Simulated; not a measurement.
## FeNi3 (Awaruite): parallel and opposed starts

Aim: find out whether FeNi3 (Awaruite) carries moments, and which collinear order costs least.

Main program and level: unnamed code; PBEsol; plane-wave spin-polarised DFT, collinear, default PAW files, self-consistent single point.

**1. Starting point**

The structure is cubic, space group Pm-3m (No. 221). The conventional cell has a = 3.545 Å, b = 3.545 Å, c = 3.545 Å, α = 90.00°, β = 90.00°, γ = 90.00°. Nearest to Fe lie 12 Ni at 2.51 Å. Nearest to Ni lie 4 Fe at 2.51 Å and 8 Ni at 2.51 Å. Farther neighbours are not listed.

**2. Run 1 (ferro ++++)**

The density is converged from the given moments; the state reached depends on that start.

All moments start parallel, the simplest order.

Contents of input.yaml:

```yaml
crystal:
  lattice:
    - [3.545, 0.0, 0.0]
    - [0.0, 3.545, 0.0]
    - [0.0, 0.0, 3.545]
  atoms:
    - { symbol: Fe, position: [0.0, 0.0, 0.0], spin: 2.8 }
    - { symbol: Ni, position: [0.0, 0.5, 0.5], spin: 1.0 }
    - { symbol: Ni, position: [0.5, 0.0, 0.5], spin: 1.0 }
    - { symbol: Ni, position: [0.5, 0.5, 0.0], spin: 1.0 }
magnetization:
  spin_polarized: true
kpoints:
  mp_grid: { grid: [12, 12, 12] }
hamiltonian:
  xc: pbesol
scf:
  occupations: { method: fermi_dirac, width: 0.1 }
  lower_state_search: "off"
checkpoint:
  write: ground.run
  compress: false
  write_wavefunctions: false
  write_every: 100000
```

Run with:

```
dft run input.yaml --threads 4 --pin off --max-ram 8192MiB --backend cpu --events-out ev --progress --plain --runs-dir out
```

Numbers of over 12 decimals in the logs are rounded to 6 here.

What it wrote:

```text
Engine: dft, aarch64-unknown-linux-gnu
Pseudopotentials: kind: paw
Pseudopotential: Fe, paw, valence charge 16, recommended cutoff 420 eV (normal), Fe.paw
Pseudopotential: Ni, paw, valence charge 18, recommended cutoff 420 eV (normal), Ni.paw
Functional definition: PBEsol
  exchange = pbesol_x
  correlation = pbesol_c
Crystal: 4 atoms, lattice volume = 44.550 Å³
Basis set: ecut = 420 eV, 895 PW (Γ)
Bands: 46, of which v1, the nominal top of the filled ones, is band 35 counted from 1 (34 counted from 0)
Symmetry: 48 space group operations
Space group: Pm-3m (ITA 221), of the structure as read, at distance tolerance 3.5e-5 Å
Magnetic group: BNS 221.92 (UNI 1594), of the structure as read, at distance tolerance 3.5e-5 Å
k-points: 84 of 1728
Non-local potential: Fe, projectors of the file, l = 0: 3, l = 1: 2, l = 2: 3, l = 3: 1
Non-local potential: Ni, projectors of the file, l = 0: 3, l = 1: 2, l = 2: 3, l = 3: 1
PAW form: soft (Blöchl's): semilocal exchange-correlation on the pseudo side does not see the compensation charge
PAW frozen core: Fe, regenerated for the run's functional, and the local potential with it (the file was generated under x = pbe(κ = 0.804, μ = 0.219515), c = pbe(β = 0.066725))
PAW frozen core: Ni, regenerated for the run's functional, and the local potential with it (the file was generated under x = pbe(κ = 0.804, μ = 0.219515), c = pbe(β = 0.066725))
PAW one-centre angular grid: Fe, 590 points (default); XC on 64 Gauss nodes
PAW one-centre angular grid: Ni, 590 points (default); XC on 64 Gauss nodes
Initial density: superposition of atomic densities (chi_scale 0.1, normalization cell)
Starting moments: Σ|m| = 5.8 μB on 4 of 4 sites
Initial wavefunctions: pseudopotential atomic-orbital guess
Functional: x = pbesol(κ = 0.804, μ = 0.123457), c = pbesol(β = 0.046)
SCF iter   1: F=—  HF=-21864.243505 eV  |F-HF|=—  |Δ(HF+E_count)|=         —  Δρ=1.14e-1 (↑3.08e-2 ↓1.14e-1)  dr2=7.69e0  dr2_m=1.06e0  M=4.741 μB ∫|m|=4.899 μB  β_m=0.30  ethr=3.10e-3  ⟨swp⟩=5.1  Hψ=24169  notcnv=0  defer=161
preconditioner: auto → Kerker (q_TF=auto, 2.942 Å⁻¹)  [metal: Δε(μ)=0.007 eV  Ē_g=9.496 eV  σ=0.100 eV  W_gap=0.02  n_scr=18 (ndim 8)  ℏωp=34.3 eV  f_vac=0.000  D(μ)=2.59/eV (n_scr^D=26)]
spin=Collinear: Kerker preconditioning applied to the charge; magnetization (m = ρ↑ − ρ↓) channel mixes plain (no charge-response kernel on spin).
SCF iter   2: F=—  HF=-21864.546394 eV  |F-HF|=—  |Δ(HF+E_count)|=   3.03e-1  Δρ=1.29e-1 (↑4.71e-2 ↓1.29e-1)  dr2=1.23e1  dr2_m=7.37e-1  M=4.756 μB ∫|m|=4.963 μB  β_m=0.30  ethr=3.10e-3  ⟨swp⟩=2.8  Hψ=14223  notcnv=0  defer=428
SCF iter   3: F=—  HF=-21864.052709 eV  |F-HF|=—  |Δ(HF+E_count)|=   4.94e-1  Δρ=6.40e-2 (↑1.03e-2 ↓6.40e-2)  dr2=1.44e0  dr2_m=5.35e-1  M=4.806 μB ∫|m|=5.069 μB  β_m=0.30  ethr=3.10e-3  ⟨swp⟩=3.0  Hψ=11699  notcnv=0  defer=428
SCF iter   4: F=—  HF=-21864.045705 eV  |F-HF|=—  |Δ(HF+E_count)|=   7.00e-3  Δρ=3.52e-2 (↑1.11e-2 ↓3.52e-2)  dr2=3.36e-1  dr2_m=2.05e-1  M=4.804 μB ∫|m|=5.105 μB  β_m=0.30  ethr=2.06e-3  ⟨swp⟩=1.8  Hψ=9612  notcnv=0  defer=415
SCF iter   5: F=—  HF=-21864.057711 eV  |F-HF|=—  |Δ(HF+E_count)|=   1.20e-2  Δρ=1.49e-2 (↑1.49e-2 ↓9.12e-3)  dr2=1.63e-1  dr2_m=1.94e-2  M=4.800 μB ∫|m|=5.128 μB  β_m=0.30  ethr=4.80e-4  ⟨swp⟩=2.1  Hψ=8828  notcnv=0  defer=419
SCF iter   6: F=—  HF=-21864.066698 eV  |F-HF|=—  |Δ(HF+E_count)|=   8.99e-3  Δρ=1.23e-2 (↑1.23e-2 ↓4.45e-3)  dr2=5.51e-2  dr2_m=2.12e-2  M=4.796 μB ∫|m|=5.150 μB  β_m=0.30  ethr=2.33e-4  ⟨swp⟩=1.4  Hψ=7836  notcnv=0  defer=419
SCF iter   7: F=—  HF=-21864.071658 eV  |F-HF|=—  |Δ(HF+E_count)|=   4.96e-3  Δρ=9.74e-3 (↑7.81e-3 ↓9.74e-3)  dr2=2.01e-3  dr2_m=3.14e-2  M=4.798 μB ∫|m|=5.172 μB  β_m=0.30  ethr=7.87e-5  ⟨swp⟩=1.2  Hψ=7351  notcnv=0  defer=419
SCF iter   8: F=—  HF=-21864.076517 eV  |F-HF|=—  |Δ(HF+E_count)|=   4.86e-3  Δρ=7.43e-3 (↑6.14e-3 ↓7.43e-3)  dr2=8.42e-4  dr2_m=1.88e-2  M=4.798 μB ∫|m|=5.187 μB  β_m=0.30  ethr=2.87e-6  ⟨swp⟩=2.3  Hψ=10232  notcnv=0  defer=419
SCF iter   9: F=—  HF=-21864.079776 eV  |F-HF|=—  |Δ(HF+E_count)|=   3.26e-3  Δρ=6.15e-3 (↑4.79e-3 ↓6.15e-3)  dr2=9.72e-4  dr2_m=1.22e-2  M=4.798 μB ∫|m|=5.199 μB  β_m=0.30  ethr=1.20e-6  ⟨swp⟩=2.0  Hψ=10267  notcnv=0  defer=419
Mixer restart at iter 9: flushing history
spin-set hold released at iteration 9 (site moments contracting): the magnetisation degrees of freedom join the quasi-Newton model from the next iteration; the mixer history was flushed
SCF iter  10: F=—  HF=-21864.081781 eV  |F-HF|=—  |Δ(HF+E_count)|=   2.00e-3  Δρ=4.90e-3 (↑3.81e-3 ↓4.90e-3)  dr2=7.49e-4  dr2_m=7.73e-3  M=4.799 μB ∫|m|=5.208 μB  β_m=0.57  ethr=1.20e-6  ⟨swp⟩=1.9  Hψ=9097  notcnv=0  defer=419
SCF iter  11: F=—  HF=-21864.084607 eV  |F-HF|=—  |Δ(HF+E_count)|=   2.83e-3  Δρ=1.28e-3 (↑8.47e-4 ↓1.28e-3)  dr2=1.00e-3  dr2_m=2.42e-4  M=4.798 μB ∫|m|=5.236 μB  β_m=0.61  ethr=1.07e-6  ⟨swp⟩=2.0  Hψ=11652  notcnv=0  defer=419
SCF iter  12: F=—  HF=-21864.084696 eV  |F-HF|=—  |Δ(HF+E_count)|=   8.87e-5  Δρ=2.90e-3 (↑6.16e-4 ↓2.90e-3)  dr2=4.16e-3  dr2_m=6.09e-4  M=4.800 μB ∫|m|=5.243 μB  β_m=0.48  ethr=1.07e-6  ⟨swp⟩=2.0  Hψ=10359  notcnv=0  defer=419  recentre
SCF iter  13: F=—  HF=-21864.084548 eV  |F-HF|=—  |Δ(HF+E_count)|=   1.48e-4  Δρ=2.53e-4 (↑1.61e-4 ↓2.53e-4)  dr2=4.10e-5  dr2_m=1.11e-5  M=4.800 μB ∫|m|=5.241 μB  β_m=0.52  ethr=1.07e-6  ⟨swp⟩=2.0  Hψ=10317  notcnv=0  defer=419
SCF iter  14: F=—  HF=-21864.084550 eV  |F-HF|=—  |Δ(HF+E_count)|=   2.36e-6  Δρ=5.38e-4 (↑1.69e-4 ↓5.38e-4)  dr2=1.48e-4  dr2_m=2.25e-5  M=4.801 μB ∫|m|=5.242 μB  β_m=0.52  ethr=5.86e-8  ⟨swp⟩=2.1  Hψ=10643  notcnv=0  defer=419
SCF iter  15: F=—  HF=-21864.084545 eV  |F-HF|=—  |Δ(HF+E_count)|=   5.18e-6  Δρ=2.08e-4 (↑4.79e-5 ↓2.08e-4)  dr2=2.37e-5  dr2_m=3.41e-6  M=4.801 μB ∫|m|=5.242 μB  β_m=0.67  ethr=5.86e-8  ⟨swp⟩=1.7  Hψ=8654  notcnv=0  defer=419
SCF iter  16: F=—  HF=-21864.084544 eV  |F-HF|=—  |Δ(HF+E_count)|=   4.55e-7  Δρ=1.00e-4 (↑3.66e-5 ↓1.00e-4)  dr2=8.08e-6  dr2_m=4.54e-7  M=4.801 μB ∫|m|=5.243 μB  β_m=0.84  ethr=3.38e-8  ⟨swp⟩=1.0  Hψ=7316  notcnv=0  defer=419
SCF iter  17: F=—  HF=-21864.084544 eV  |F-HF|=—  |Δ(HF+E_count)|=   1.69e-7  Δρ=5.24e-5 (↑2.08e-5 ↓5.24e-5)  dr2=2.28e-6  dr2_m=1.09e-7  M=4.801 μB ∫|m|=5.243 μB  β_m=0.69  ethr=1.15e-8  ⟨swp⟩=1.0  Hψ=7305  notcnv=0  defer=419
SCF iter  18: F=-21864.084544 eV  HF=-21864.084544 eV  |F-HF|=8.00e-11  |Δ(HF+E_count)|=   1.08e-7  Δρ=1.91e-6 (↑1.46e-6 ↓1.91e-6)  dr2=9.14e-10  dr2_m=9.57e-10  M=4.801 μB ∫|m|=5.243 μB  ethr=1.43e-10  ⟨swp⟩=1.9  Hψ=17648  notcnv=0
SCF 1 converged in 18 iterations: F = -21864.084544 eV  dr2 = 9.14e-10
  greatest PAW one-centre occupation: 1.002 electrons in one spin orbital (limit 2), on the Fe atom at site 0 (counted from 0), in its partial waves of l = 1
SCF converged after 18 iterations
Magnetization: 4.8013 μB (37.4006 up, 32.5994 down)
Absolute magnetization: 5.2460 μB (∫|ρ↑−ρ↓|, with the PAW one-centre terms)
Spin contamination: 0.0982 ħ² per cell (⟨S²⟩ above its minimum at these occupations)
Per-site moments (μB) at R_I (Å): [(2.889442, 1.034011), (0.681276, 1.034011), (0.681276, 1.034011), (0.681276, 1.034011)]
Free energy (F): -21864.084544 eV
Harris-Foulkes:  -21864.084544 eV  (|F-HF|=8.00e-11)
Internal energy: -21863.980654 eV  (E = F + TS)
E sigma→0 (E₀):  -21864.032599 eV
Entropy (-TS):   -0.103890 eV (-25.973 meV/atom)
Fermi energy:    18.070946 eV
--- Per-component energies (eV) ---
  E_band       = -1088.516401
  E_kinetic    = 1194.594935
  E_local      = -12490.763257  (includes V_loc(G=0)·N_el)
  E_nonlocal   = 2129.732359
  E_hartree    = 5211.125688
  E_xc         = -369.751117
  E_vxc        = -478.341734  (∫ρ·V_xc dr)
  E_paw        = -6119.046047  (= ΣΔE_a)
  E_vpaw       = -1865.993065  (= ΣTr[D̂ρ^β])
  E_aug_tail   = 0.001662  (compensation charges beyond the density's cutoff)
  E_ewald      = -11420.645946
  E_core_change = 0.771068  (= ΣΔE_core)
  E_smearing   = -0.103890  (= −TS)
  E_closure    = 0.000000  (closes the sum)
  Σ components = -21864.084544   (vs F -21864.084544, Δ=0.00e0)
```

Elapsed: 5.5 s, on 4 threads of Arm Neoverse V2, shared host; peak memory 0.52 GiB; 21 s of CPU time.

The column dr2 measures how far the density is from self-consistency, as an energy; F and HF (Harris–Foulkes) agree once it is small.

Site moment by atom:

```csv
atom,site moment (μB)
Fe1,2.89
Ni2,0.68
Ni3,0.68
Ni4,0.68
```

The run ends ferromagnetic, with moments up to 2.89 μB.

**3. Run 2 (ferri +−−−)**

Opposed moments come next; the k mesh has the same density, so that energies compare.

input.yaml, the sections that differ from step 2:

```yaml
crystal:
  lattice:
    - [3.545, 0.0, 0.0]
    - [0.0, 3.545, 0.0]
    - [0.0, 0.0, 3.545]
  atoms:
    - { symbol: Fe, position: [0.0, 0.0, 0.0], spin: 2.8 }
    - { symbol: Ni, position: [0.0, 0.5, 0.5], spin: -1.0 }
    - { symbol: Ni, position: [0.5, 0.0, 0.5], spin: -1.0 }
    - { symbol: Ni, position: [0.5, 0.5, 0.0], spin: -1.0 }
# magnetization, kpoints, hamiltonian, scf, checkpoint: as in step 2
```

What it wrote:

```text
[...]
Crystal: 4 atoms, lattice volume = 44.550 Å³
Basis set: ecut = 420 eV, 895 PW (Γ)
Bands: 46, of which v1, the nominal top of the filled ones, is band 35 counted from 1 (34 counted from 0)
[... 1 set-up line left out ...]
[...]
k-points: 84 of 1728
[...]
Starting moments: Σ|m| = 5.8 μB on 4 of 4 sites
[...]
SCF iter   1: F=—  HF=-21863.528364 eV  |F-HF|=—  |Δ(HF+E_count)|=         —  Δρ=1.61e-1 (↑1.61e-1 ↓1.27e-1)  dr2=1.19e1  dr2_m=5.95e0  M=3.399 μB ∫|m|=3.627 μB  β_m=0.30  ethr=3.10e-3  ⟨swp⟩=4.7  Hψ=24122  notcnv=0  defer=263
[...]
SCF iter  20: F=-21864.084544 eV  HF=-21864.084544 eV  |F-HF|=2.37e-8  |Δ(HF+E_count)|=   7.59e-9  Δρ=8.35e-6 (↑1.81e-6 ↓8.35e-6)  dr2=2.98e-8  dr2_m=8.04e-9  M=4.801 μB ∫|m|=5.243 μB  ethr=5.54e-11  ⟨swp⟩=1.1  Hψ=16911  notcnv=0
SCF 1 converged in 20 iterations: F = -21864.084544 eV  dr2 = 2.98e-8
[...]
SCF converged after 20 iterations
Magnetization: 4.8013 μB (37.4006 up, 32.5994 down)
Absolute magnetization: 5.2460 μB (∫|ρ↑−ρ↓|, with the PAW one-centre terms)
[...]
Per-site moments (μB) at R_I (Å): [(2.889469, 1.034011), (0.681278, 1.034011), (0.681278, 1.034011), (0.681278, 1.034011)]
Free energy (F): -21864.084544 eV
[...]
Internal energy: -21863.980658 eV  (E = F + TS)
E sigma→0 (E₀):  -21864.032601 eV
Entropy (-TS):   -0.103886 eV (-25.971 meV/atom)
Fermi energy:    18.070948 eV
[...]
```

It took 7.1 s on 4 threads; peak memory 0.51 GiB; 25 s of CPU time.

Site moment by atom:

```csv
atom,site moment (μB)
Fe1,2.89
Ni2,0.68
Ni3,0.68
Ni4,0.68
```

The run ends ferromagnetic, with moments up to 2.89 μB; some typed moments turned over.

**4. Run 3 (antiferro q=(0,0,1/2) +−+−+−−+)**

Wavevectors q are in fractions of the reciprocal vectors of the first cell as typed.

This order needs a doubled cell of 8 atoms.

input.yaml, the sections that differ from step 3:

```yaml
crystal:
  lattice:
    - [3.545, 0.0, 0.0]
    - [0.0, 3.545, 0.0]
    - [0.0, 0.0, 7.09]
  atoms:
    - { symbol: Fe, position: [0.0, 0.0, 0.0], spin: 2.8 }
    - { symbol: Fe, position: [0.0, 0.0, 0.5], spin: -2.8 }
    - { symbol: Ni, position: [0.0, 0.5, 0.25], spin: 1.0 }
    - { symbol: Ni, position: [0.0, 0.5, 0.75], spin: -1.0 }
    - { symbol: Ni, position: [0.5, 0.0, 0.25], spin: 1.0 }
    - { symbol: Ni, position: [0.5, 0.0, 0.75], spin: -1.0 }
    - { symbol: Ni, position: [0.5, 0.5, 0.0], spin: -1.0 }
    - { symbol: Ni, position: [0.5, 0.5, 0.5], spin: 1.0 }
kpoints:
  mp_grid: { grid: [12, 12, 6] }
# magnetization, hamiltonian, scf, checkpoint: as in step 3
```

What it wrote:

```text
[...]
Crystal: 8 atoms, lattice volume = 89.100 Å³
Basis set: ecut = 420 eV, 1747 PW (Γ)
Bands: 91, of which v1, the nominal top of the filled ones, is band 70 counted from 1 (69 counted from 0)
Symmetry: 8 space group operations
[...]
k-points: 112 of 864 (time reversal used)
[...]
Starting moments: Σ|m| = 11.6 μB on 8 of 8 sites
[...]
Per-site moments (μB) at R_I (Å): [(2.913860, 1.034011), (-2.913860, 1.034011), (4.8244624292671204e-6, 1.034011), (-4.824462429264002e-6, 1.034011), (4.824462429310442e-6, 1.034011), (-4.824462429307331e-6, 1.034011), (0.366748, 1.034011), (-0.366748, 1.034011)]
Free energy (F): -43727.768871 eV
[...]
Internal energy: -43727.441804 eV  (E = F + TS)
E sigma→0 (E₀):  -43727.605338 eV
Entropy (-TS):   -0.327066 eV (-40.883 meV/atom)
Fermi energy:    17.913461 eV
[...]
[key lines of the parts left out:]
SCF converged after 25 iterations
Magnetization: 0.0000 μB (70.0000 up, 70.0000 down)
```

It took 42 s on 4 threads; peak memory 1.2 GiB.

Site moment by atom:

| atom | site moment (μB) |
| --- | --- |
| Fe1 | 2.91 |
| Fe2 | -2.91 |
| Ni3 | 0.00 |
| Ni4 | 0.00 |
| Ni5 | 0.00 |
| Ni6 | 0.00 |
| Ni7 | 0.37 |
| Ni8 | -0.37 |

The run ends antiferromagnetic, with moments up to 2.91 μB; some typed moments turned over, 50.0 meV an atom above the first run in free energy.

**5. Order 4, typed as antiferro q=(1/2,1/2,1/2) +−+−+−+−**

The density is converged from the given moments; the state reached depends on that start.

The cell is doubled to 8 atoms to hold this order.

This run holds the same structure in another cell (a 3.545 → 7.090 Å, b 3.545 → 5.013 Å, c 7.090 → 5.013 Å, α 90.0 → 60.0°, β 90.0 → 45.0°, γ 90.0 → 45.0°).

input.yaml, the sections that differ from step 4:

```yaml
crystal:
  lattice:
    - [7.09, 0.0, 0.0]
    - [3.545, 3.545, 0.0]
    - [3.545, 0.0, 3.545]
  atoms:
    - { symbol: Fe, position: [0.0, 0.0, 0.0], spin: 2.8 }
    - { symbol: Fe, position: [0.5, 0.0, 0.0], spin: -2.8 }
    - { symbol: Ni, position: [0.5, 0.5, 0.5], spin: 1.0 }
    - { symbol: Ni, position: [0.0, 0.5, 0.5], spin: -1.0 }
    - { symbol: Ni, position: [0.0, 0.0, 0.5], spin: 1.0 }
    - { symbol: Ni, position: [0.5, 0.0, 0.5], spin: -1.0 }
    - { symbol: Ni, position: [0.0, 0.5, 0.0], spin: 1.0 }
    - { symbol: Ni, position: [0.5, 0.5, 0.0], spin: -1.0 }
kpoints:
  mp_grid: { grid: [6, 12, 12] }
# magnetization, hamiltonian, scf, checkpoint: as in step 4
```

What it wrote:

```text
[...]
Crystal: 8 atoms, lattice volume = 89.100 Å³
Basis set: ecut = 420 eV, 1807 PW (Γ)
Bands: 91, of which v1, the nominal top of the filled ones, is band 70 counted from 1 (69 counted from 0)
Symmetry: 12 space group operations
[...]
k-points: 98 of 864
[...]
Starting moments: Σ|m| = 11.6 μB on 8 of 8 sites
[...]
Free energy (F): -43727.472003 eV
[...]
Internal energy: -43727.130233 eV  (E = F + TS)
E sigma→0 (E₀):  -43727.301118 eV
Entropy (-TS):   -0.341770 eV (-42.721 meV/atom)
Fermi energy:    17.915957 eV
[...]
[key lines of the parts left out:]
SCF converged after 20 iterations
Magnetization: 0.0000 μB (70.0000 up, 70.0000 down)
```

The job ended after 17 s (4 threads; peak memory 1.2 GiB).

The run ends antiferromagnetic, with moments up to 2.92 μB; some typed moments fell under 0.15 μB, 87.1 meV an atom above the first run in free energy.

**6. Run 5 (antiferro q=(0,0,1/2) +−+−+−+−)**

This order needs a doubled cell of 8 atoms.

input.yaml, the sections that differ from step 5:

```yaml
crystal:
  lattice:
    - [3.545, 0.0, 0.0]
    - [0.0, 3.545, 0.0]
    - [0.0, 0.0, 7.09]
  atoms:
    - { symbol: Fe, position: [0.0, 0.0, 0.0], spin: 2.8 }
    - { symbol: Fe, position: [0.0, 0.0, 0.5], spin: -2.8 }
    - { symbol: Ni, position: [0.0, 0.5, 0.25], spin: 1.0 }
    - { symbol: Ni, position: [0.0, 0.5, 0.75], spin: -1.0 }
    - { symbol: Ni, position: [0.5, 0.0, 0.25], spin: 1.0 }
    - { symbol: Ni, position: [0.5, 0.0, 0.75], spin: -1.0 }
    - { symbol: Ni, position: [0.5, 0.5, 0.0], spin: 1.0 }
    - { symbol: Ni, position: [0.5, 0.5, 0.5], spin: -1.0 }
kpoints:
  mp_grid: { grid: [12, 12, 6] }
# magnetization, hamiltonian, scf, checkpoint: as in step 5
```

What it wrote:

```text
[...]
Crystal: 8 atoms, lattice volume = 89.100 Å³
Basis set: ecut = 420 eV, 1747 PW (Γ)
Bands: 91, of which v1, the nominal top of the filled ones, is band 70 counted from 1 (69 counted from 0)
[... 1 set-up line left out ...]
[...]
k-points: 112 of 864 (time reversal used)
[...]
Starting moments: Σ|m| = 11.6 μB on 8 of 8 sites
[...]
Per-site moments (μB) at R_I (Å): [(2.913848, 1.034011), (-2.913848, 1.034011), (6.8236397338131154e-6, 1.034011), (-6.823639733810002e-6, 1.034011), (6.823639733802329e-6, 1.034011), (-6.823639733799213e-6, 1.034011), (0.366748, 1.034011), (-0.366748, 1.034011)]
Free energy (F): -43727.768871 eV
[...]
Internal energy: -43727.441801 eV  (E = F + TS)
E sigma→0 (E₀):  -43727.605336 eV
Entropy (-TS):   -0.327070 eV (-40.884 meV/atom)
Fermi energy:    17.913439 eV
[...]
[key lines of the parts left out:]
SCF converged after 23 iterations
Magnetization: 0.0000 μB (70.0000 up, 70.0000 down)
```

It took 40 s on 4 threads; peak memory 1.2 GiB.

The run ends antiferromagnetic, with moments up to 2.91 μB; some typed moments fell under 0.15 μB, 50.0 meV an atom above the first run in free energy.

**7. Ranking**

Lowest of the starts tried; no proof of the ground state; «order kept» is no where a typed moment turned over or fell under 0.15 μB. Ranking, by row:

| typed order | final state | order kept | energy over the lowest (meV an atom) | energy (meV a magnetic atom) | largest moment (μB) | net moment (μB a cell) | atoms |
| --- | --- | --- | --- | --- | --- | --- | --- |
| ferro ++++ | ferromagnetic | yes | 0 | 0 | 2.889 | 4.801 | 4 |
| ferri +--- | ferromagnetic | no | 0 | 0 | 2.889 | 4.801 | 4 |
| antiferro q=(0,0,1/2) +-+-+--+ | antiferromagnetic | no | 50.03 | 50.03 | 2.914 | 0 | 8 |
| antiferro q=(0,0,1/2) +-+-+-+- | antiferromagnetic | no | 50.03 | 50.03 | 2.914 | 0 | 8 |
| antiferro q=(1/2,1/2,1/2) +-+-+-+- | antiferromagnetic | no | 87.14 | 87.14 | 2.922 | 0 | 8 |

**8. What came out**

- lowest state found: ferromagnetic (typed ferro ++++)
- largest site moment in that state: 2.89 μB
- net moment a cell in that state: 4.8 μB
- next state: antiferromagnetic, 50.0 meV a magnetic atom higher

**Reading.** Of the runs that finished, the ferromagnetic state from the start «ferro ++++» lies lowest, with moments up to 2.89 μB, 50 meV a magnetic atom below the next, an antiferromagnetic state. 4 of 5 starts lost or turned typed moments, so their energies belong to the state reached, not the one typed.

**Limits.** Only free energies at a smearing of 0.1 eV are compared; with states at the Fermi level the differences shift at zero width. Only the starts of this study were tried, which is no proof of the ground state: further patterns and wavevectors are not in the ranking. The cell is a database entry; whether it is the phase that this substance takes at low temperature was not checked, so the results belong to this structure alone. The program's own search for lower states was off in the run that this rests on.

[Logs and program files are shortened in this print: banners, set-up blocks, solver, clock and traceback lines can be left out without a mark of their own.]

[Logs are printed without paths, hosts, clocks, repeated set-up lines and the standing remarks that a program may print on its own settings, such as how far it seeks lower states.]

[Hosts, paths, dates, database ids (printed as entryN), source tags and the programs' standing remarks are cut or masked in the printed files.]

[Where a cell is said to come from a database of computed structures, the database is the Materials Project.]
